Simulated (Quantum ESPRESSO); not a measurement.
# Bands by layer and vacuum level of bilayer T-MgI2, part 5 of 8

How far below the vacuum do the levels of bilayer T-MgI2 lie, and where along the normal do they sit?

Quantum ESPRESSO 7.5; DFT, PBEsol, plane waves, ultrasoft GBRV pseudopotentials, scalar-relativistic (the session's first sound run).

So far, gap on the k-mesh (eV): step 2 (the crystal that the slab is cut from: self-consistent run) 3.43.

## Step 6: Self-consistent run

The self-consistent run comes first.

Input file scf.in:

```
&control
  calculation = 'scf'
  prefix = 'pes'
  outdir = './tmp'
  pseudo_dir = './pp'
  tprnfor = .true.
/
&system
  ibrav = 0
  nat = 6
  ntyp = 2
  ecutwfc = 40.0
  ecutrho = 200.0
  occupations = 'smearing'
  nbnd = 36
  smearing = 'fd'
  degauss = 0.00147
/
&electrons
  conv_thr = 3.6e-08
  mixing_beta = 0.3
  electron_maxstep = 120
  mixing_mode = 'local-TF'
/
ATOMIC_SPECIES
I 126.9045 i_pbesol_v1.uspp.F.UPF
Mg 24.3050 mg_pbesol_v1.4.uspp.F.UPF
CELL_PARAMETERS angstrom
 4.139999900 0.000000000 0.000000000
 -2.069999950 3.585343410 0.000000000
 0.000000000 0.000000000 25.319999250
ATOMIC_POSITIONS crystal
I 0.333333330 0.666666670 0.694186090
Mg 0.000000000 0.000000000 0.629130570
I 0.666666670 0.333333330 0.564243990
I 0.333333330 0.666666670 0.435756010
Mg 0.000000000 0.000000000 0.370869430
I 0.666666670 0.333333330 0.305813910
K_POINTS automatic
6 6 1 0 0 0
```

Launch:

```bash
OMP_NUM_THREADS=1 mpirun -n 4 pw.x -nk 4 -in scf.in > scf.out
```

The program printed:

```text
[banner, memory and clock lines left out]
Program PWSCF v.7.5 starts

          URL

     Message from routine setup:
     using ibrav=0 with symmetry is DISCOURAGED, use correct ibrav instead

     G-vector sticks info

     bravais-lattice index     =            0
     lattice parameter (alat)  =       7.8235  a.u.
     unit-cell volume          =    2536.2460 (a.u.)^3
     number of atoms/cell      =            6
     number of atomic types    =            2
     number of electrons       =        48.00
     number of Kohn-Sham states=           36
     kinetic-energy cutoff     =      40.0000  Ry
     charge density cutoff     =     200.0000  Ry
     scf convergence threshold =      3.6E-08
     mixing beta               =       0.3000
     number of iterations used =            8  local-TF  mixing
     Exchange-correlation= SLA  PW   PSX  PSC
                           (   1   4  10   8   0   0   0)

     celldm(1)=   7.823466  celldm(2)=   0.000000  celldm(3)=   0.000000
     celldm(4)=   0.000000  celldm(5)=   0.000000  celldm(6)=   0.000000

     crystal axes: (cart. coord. in units of alat)
               a(1) = (   1.000000   0.000000   0.000000 )
               a(2) = (  -0.500000   0.866025   0.000000 )
               a(3) = (   0.000000   0.000000   6.115942 )

     reciprocal axes: (cart. coord. in units 2 pi/alat)
               b(1) = (  1.000000  0.577351 -0.000000 )
               b(2) = (  0.000000  1.154701  0.000000 )
               b(3) = (  0.000000 -0.000000  0.163507 )

     PseudoPot. # 1 for I  read from file:
     ./pp/i_pbesol_v1.uspp.F.UPF
     Pseudo is Ultrasoft + core correction, Zval =  7.0
     Generated by new atomic code, or converted to UPF format
     Using radial grid of  893 points,  6 beta functions with:
                l(1) =   0
                l(2) =   0
                l(3) =   1
                l(4) =   1
                l(5) =   2
                l(6) =   2
     Q(r) pseudized with  8 coefficients,  rinner =    1.500   1.500   1.500
                                                       1.500   1.500

     PseudoPot. # 2 for Mg read from file:
     ./pp/mg_pbesol_v1.4.uspp.F.UPF
     Pseudo is Ultrasoft, Zval = 10.0
     Generated by new atomic code, or converted to UPF format
     Using radial grid of  821 points,  7 beta functions with:
                l(1) =   0
                l(2) =   0
                l(3) =   0
                l(4) =   1
                l(5) =   1
                l(6) =   2
                l(7) =   2
     Q(r) pseudized with  8 coefficients,  rinner =    1.200   1.200   1.200
                                                       1.200   1.200

     atomic species   valence    mass     pseudopotential
     I                 7.00   126.90450     I ( 1.00)
     Mg               10.00    24.30500     Mg( 1.00)

     12 Sym. Ops., with inversion, found

   Cartesian axes

     site n.     atom                  positions (alat units)
         1        I      tau(   1) = (  -0.0000000   0.5773500   4.2456019  )
         2        Mg     tau(   2) = (   0.0000000   0.0000000   3.8477261  )
         3        I      tau(   3) = (   0.5000000   0.2886750   3.4508835  )
         4        I      tau(   4) = (  -0.0000000   0.5773500   2.6650585  )
         5        Mg     tau(   5) = (   0.0000000   0.0000000   2.2682159  )
         6        I      tau(   6) = (   0.5000000   0.2886750   1.8703401  )

     number of k points=     7  Fermi-Dirac smearing, width (Ry)=  0.0015
                       cart. coord. in units 2pi/alat
        k(    1) = (   0.0000000   0.0000000   0.0000000), wk =   0.0555556
        k(    2) = (   0.0000000   0.1924502   0.0000000), wk =   0.3333333
        k(    3) = (   0.0000000   0.3849004   0.0000000), wk =   0.3333333
        k(    4) = (   0.0000000  -0.5773505   0.0000000), wk =   0.1666667
        k(    5) = (   0.1666667   0.2886753   0.0000000), wk =   0.3333333
        k(    6) = (   0.1666667   0.4811254   0.0000000), wk =   0.6666667
        k(    7) = (   0.3333333   0.5773505   0.0000000), wk =   0.1111111

     Dense  grid:   121277 G-vectors     FFT dimensions: (  36,  36, 216)

     Smooth grid:    86773 G-vectors     FFT dimensions: (  32,  32, 200)

     Check: negative core charge=   -0.000003

     Initial potential from superposition of free atoms

     starting charge      47.3991, renormalised to      48.0000

     negative rho (up, down):  5.089E-04 0.000E+00
     Starting wfcs are   26 randomized atomic wfcs +   10 random wfcs

     per-process dynamical memory:    92.5 Mb

     Self-consistent Calculation

     iteration #  1     ecut=    40.00 Ry     beta= 0.30
     Davidson diagonalization with overlap
     ethr =  1.00E-02,  avg # of iterations =  7.7

     Threshold (ethr) on eigenvalues was too large:
     Diagonalizing with lowered threshold

     Davidson diagonalization with overlap
     ethr =  2.68E-04,  avg # of iterations =  6.9

     negative rho (up, down):  1.955E-04 0.000E+00

     total energy              =    -511.25837602 Ry
     estimated scf accuracy    <       0.12852976 Ry

     iteration #  2     ecut=    40.00 Ry     beta= 0.30
     Davidson diagonalization with overlap
     ethr =  2.68E-04,  avg # of iterations =  1.0

     negative rho (up, down):  1.405E-06 0.000E+00

     total energy              =    -511.20122931 Ry
     estimated scf accuracy    <       0.09004939 Ry

     iteration #  3     ecut=    40.00 Ry     beta= 0.30
     Davidson diagonalization with overlap
     ethr =  1.88E-04,  avg # of iterations =  2.7

     negative rho (up, down):  3.549E-08 0.000E+00

     total energy              =    -511.21303751 Ry
     estimated scf accuracy    <       0.00676879 Ry

     iteration #  4     ecut=    40.00 Ry     beta= 0.30
     Davidson diagonalization with overlap
     ethr =  1.41E-05,  avg # of iterations =  8.6

     total energy              =    -511.21340373 Ry
     estimated scf accuracy    <       0.00072505 Ry

     iteration #  5     ecut=    40.00 Ry     beta= 0.30
     Davidson diagonalization with overlap
     ethr =  1.51E-06,  avg # of iterations =  4.4

     negative rho (up, down):  8.762E-08 0.000E+00

     total energy              =    -511.21347824 Ry
     estimated scf accuracy    <       0.00015198 Ry

     iteration #  6     ecut=    40.00 Ry     beta= 0.30
     Davidson diagonalization with overlap
     ethr =  3.17E-07,  avg # of iterations =  2.6

     negative rho (up, down):  1.202E-07 0.000E+00

     total energy              =    -511.21350273 Ry
     estimated scf accuracy    <       0.00001831 Ry

     iteration #  7     ecut=    40.00 Ry     beta= 0.30
     Davidson diagonalization with overlap
     ethr =  3.82E-08,  avg # of iterations =  3.4

     negative rho (up, down):  1.141E-05 0.000E+00

     total energy              =    -511.21350485 Ry
     estimated scf accuracy    <       0.00000677 Ry

     iteration #  8     ecut=    40.00 Ry     beta= 0.30
     Davidson diagonalization with overlap
     ethr =  1.41E-08,  avg # of iterations =  1.9

     negative rho (up, down):  1.508E-04 0.000E+00

     total energy              =    -511.21350414 Ry
     estimated scf accuracy    <       0.00000294 Ry

     iteration #  9     ecut=    40.00 Ry     beta= 0.30
     Davidson diagonalization with overlap
     ethr =  6.13E-09,  avg # of iterations =  2.3

     negative rho (up, down):  2.143E-04 0.000E+00

     total energy              =    -511.21350446 Ry
     estimated scf accuracy    <       0.00000186 Ry

     iteration # 10     ecut=    40.00 Ry     beta= 0.30
     Davidson diagonalization with overlap
     ethr =  3.88E-09,  avg # of iterations =  2.0

     negative rho (up, down):  1.922E-04 0.000E+00

     total energy              =    -511.21350473 Ry
     estimated scf accuracy    <       0.00000031 Ry

     iteration # 11     ecut=    40.00 Ry     beta= 0.30
     Davidson diagonalization with overlap
     ethr =  6.43E-10,  avg # of iterations =  3.1

     negative rho (up, down):  1.051E-04 0.000E+00

     total energy              =    -511.21350470 Ry
     estimated scf accuracy    <       0.00000031 Ry

     iteration # 12     ecut=    40.00 Ry     beta= 0.30
     Davidson diagonalization with overlap
     ethr =  6.42E-10,  avg # of iterations =  2.0

     negative rho (up, down):  9.119E-05 0.000E+00

     End of self-consistent calculation

          k = 0.0000 0.0000 0.0000 ( 10807 PWs)   bands (ev):

   -75.9769 -75.9769 -42.9315 -42.9315 -42.9310 -42.9310 -42.9310 -42.9310
   -13.3347 -13.1929 -12.7467 -12.5904  -4.6658  -4.0721  -2.3014  -1.6459
    -1.6459  -1.5474  -1.5474  -1.3740  -1.3141  -1.3141  -1.2400  -1.2400
     2.6863   3.2152   3.5019   3.5809   4.4829   4.7655   5.3423   5.3423
     5.4680   5.4837   5.4837   6.4433

          k = 0.0000 0.1925 0.0000 ( 10779 PWs)   bands (ev):

   -75.9769 -75.9769 -42.9315 -42.9315 -42.9313 -42.9313 -42.9311 -42.9311
   -13.1888 -13.0564 -12.6559 -12.5168  -4.4915  -4.0540  -2.8139  -2.6025
    -2.2261  -2.0829  -1.9625  -1.8459  -1.8393  -1.4230  -1.3181  -1.2992
     3.4339   3.5801   4.1591   4.3247   4.7305   4.8808   5.1386   5.3075
     5.7820   5.8027   5.9846   5.9926

          k = 0.0000 0.3849 0.0000 ( 10836 PWs)   bands (ev):

   -75.9769 -75.9769 -42.9318 -42.9318 -42.9314 -42.9314 -42.9312 -42.9312
   -12.8399 -12.7394 -12.4752 -12.3881  -4.5441  -4.3366  -4.0769  -3.7191
    -3.0983  -2.5934  -2.4128  -2.2657  -1.8835  -1.6944  -1.6215  -1.5203
     2.7013   2.9224   3.9687   4.3299   4.7024   5.1071   5.4953   5.7721
     5.8905   6.0346   6.4578   6.4780

          k = 0.0000-0.5774 0.0000 ( 10870 PWs)   bands (ev):

   -75.9769 -75.9769 -42.9321 -42.9321 -42.9313 -42.9313 -42.9313 -42.9313
   -12.5960 -12.5317 -12.4069 -12.3705  -4.9422  -4.8818  -4.3918  -4.1065
    -2.9572  -2.5965  -2.4540  -2.4425  -1.9967  -1.9090  -1.8279  -1.6387
     2.3703   2.4111   3.8488   4.0342   4.6013   4.6025   5.1109   5.9243
     6.0566   6.4762   7.2180   7.3046

          k = 0.1667 0.2887 0.0000 ( 10802 PWs)   bands (ev):

[...]
5.7465   5.8053   6.1008   6.1595

          k = 0.1667 0.4811 0.0000 ( 10844 PWs)   bands (ev):

   -75.9769 -75.9769 -42.9320 -42.9320 -42.9314 -42.9314 -42.9313 -42.9313
   -12.6128 -12.5458 -12.3973 -12.3551  -4.6945  -4.6138  -4.1918  -3.8969
    -3.2779  -3.1066  -2.8613  -2.6350  -2.2681  -2.0759  -1.7739  -1.6942
     3.0066   3.1708   4.5532   4.8427   5.0498   5.2311   5.4678   5.8179
     5.8293   6.3990   6.7216   7.1429

          k = 0.3333 0.5774 0.0000 ( 10884 PWs)   bands (ev):

   -75.9769 -75.9769 -42.9318 -42.9318 -42.9318 -42.9318 -42.9313 -42.9313
   -12.4314 -12.4314 -12.3863 -12.3863  -4.5814  -4.4328  -3.9975  -3.9975
    -3.6810  -3.6810  -3.3757  -3.1301  -2.2726  -2.2726  -1.7758  -1.7758
     2.9188   3.5592   4.8917   4.8917   5.7532   5.7532   6.3347   6.7190
     6.8009   7.0032   7.0032   7.2591

     the Fermi energy is    -0.3406 ev

!    total energy              =    -511.21350478 Ry
     estimated scf accuracy    <          7.0E-09 Ry
     smearing contrib. (-TS)   =       0.00000000 Ry
     internal energy E=F+TS    =    -511.21350478 Ry

     The total energy is F=E-TS. E is the sum of the following terms:
     one-electron contribution =   -1402.72574737 Ry
     hartree contribution      =     701.27884730 Ry
     xc contribution           =    -224.93643878 Ry
     ewald contribution        =     415.16983406 Ry

     convergence has been achieved in  12 iterations

     negative rho (up, down):  9.119E-05 0.000E+00

     Forces acting on atoms (cartesian axes, Ry/au):

     atom    1 type  1   force =     0.00000000    0.00000000    0.00352964
     atom    2 type  2   force =    -0.00000000    0.00000000    0.00123481
     atom    3 type  1   force =     0.00000000   -0.00000000   -0.00003370
     atom    4 type  1   force =    -0.00000000    0.00000000    0.00003370
     atom    5 type  2   force =     0.00000000   -0.00000000   -0.00123481
     atom    6 type  1   force =     0.00000000    0.00000000   -0.00352964

     Total force =     0.005289     Total SCF correction =     0.000140

     XML data file, charge density, pseudopotentials, collected wavefunctions

                                        0.00s GPU  (     123 calls)
```

Run time: 36 s. Hardware: 4 MPI ranks of Arm Neoverse V1, shared host; 2.4 min of CPU time.

This step gave:

```yaml
free_energy: -6955.4141 eV
fermi_energy: -0.3406 eV
```

## Step 7: Planar potential and vacuum level

pp.x writes the bare plus Hartree potential and average.x takes its planar mean, whose flat part in the vacuum is the vacuum level.

Input file pp.in:

```
&inputpp
  prefix = 'pes'
  outdir = './tmp'
  filplot = 'v.dat'
  plot_num = 11
/
```

Input file average.in:

```
1
v.dat
1.0
400
3
3.779
```

Launch:

```bash
OMP_NUM_THREADS=1 pp.x -in pp.in > pp.out
OMP_NUM_THREADS=1 average.x < average.in > average.out
```

The program printed:

```text
[banner, memory and clock lines left out]
Program POST-PROC v.7.5 starts

          URL

     ./tmp/pes.save/

     IMPORTANT: XC functional enforced from input :
     Exchange-correlation= PBESOL
                           (   1   4  10   8   0   0   0)
     Any further DFT definition will be discarded
     Please, verify this is what you really want

     G-vector sticks info

     Check: negative core charge=   -0.000003

     negative rho (up, down):  9.119E-05 0.000E+00

     Calling punch_plot, plot_num =  11
     Writing data to file  v.dat
     Message from routine chdens:
     namelist plot not found or invalid, exiting
```

Run time: 2.6 s. Hardware: 1 MPI rank.

Numbers from this step:

```yaml
ionisation_potential_upper_face: 6.412 eV
upper_vacuum_level_less_the_lowest_empty_level_kohn_sham_affinity: 2.801 eV
ionisation_potential_lower_face: 6.412 eV
```

The planar mean, electrostatic potential oscillates, so the rows of the table below give means over windows of 1 Å about each position, cut where the curve ends. Its maxima inside the range that stand out by 2 % of the span (Å: eV): 8.7: -0.725, 10.0: -0.776, 12.7: 5.60, 15.3: -0.776, 16.6: -0.725. Its minima: 7.8: -10.8, 9.4: -4.07, 11.0: -10.9, 14.3: -10.9, 16.0: -4.07, 17.5: -10.8.

From the valence-band maximum. Planar mean, electrostatic potential against z; means over each step:

| z (Å) | planar mean, electrostatic potential (eV) |
| --- | --- |
| 0 | 6.41 |
| 1 | 6.41 |
| 2 | 6.41 |
| 3 | 6.41 |
| 4 | 6.41 |
| 5 | 6.39 |
| 6 | 5.99 |
| 7 | -0.736 |
| 8 | -8.13 |
| 9 | -2.32 |
| 10 | -2.35 |
| 11 | -8.92 |
| 12 | 2.03 |
| 13 | 4.51 |
| 14 | -7.07 |
| 15 | -4.00 |
| 16 | -2.85 |
| 17 | -5.21 |
| 18 | -5.36 |
| 19 | 5.30 |
| 20 | 6.36 |
| 21 | 6.41 |
| 22 | 6.41 |
| 23 | 6.41 |
| 24 | 6.41 |
| 25 | 6.41 |

[end of part 5 of 8]

[Logs are printed without paths, hosts, clocks, repeated set-up lines and the standing remarks that a program may print on its own settings, such as how far it seeks lower states.]

[Hosts, paths, dates, database ids (printed as entryN), source tags and the programs' standing remarks are cut or masked in the printed files.]

[Maps of the electrostatic potential energy from the unnamed code leave out the sawtooth potential of an applied field or a dipole correction, so their vacuum need not be flat; work functions include it.]
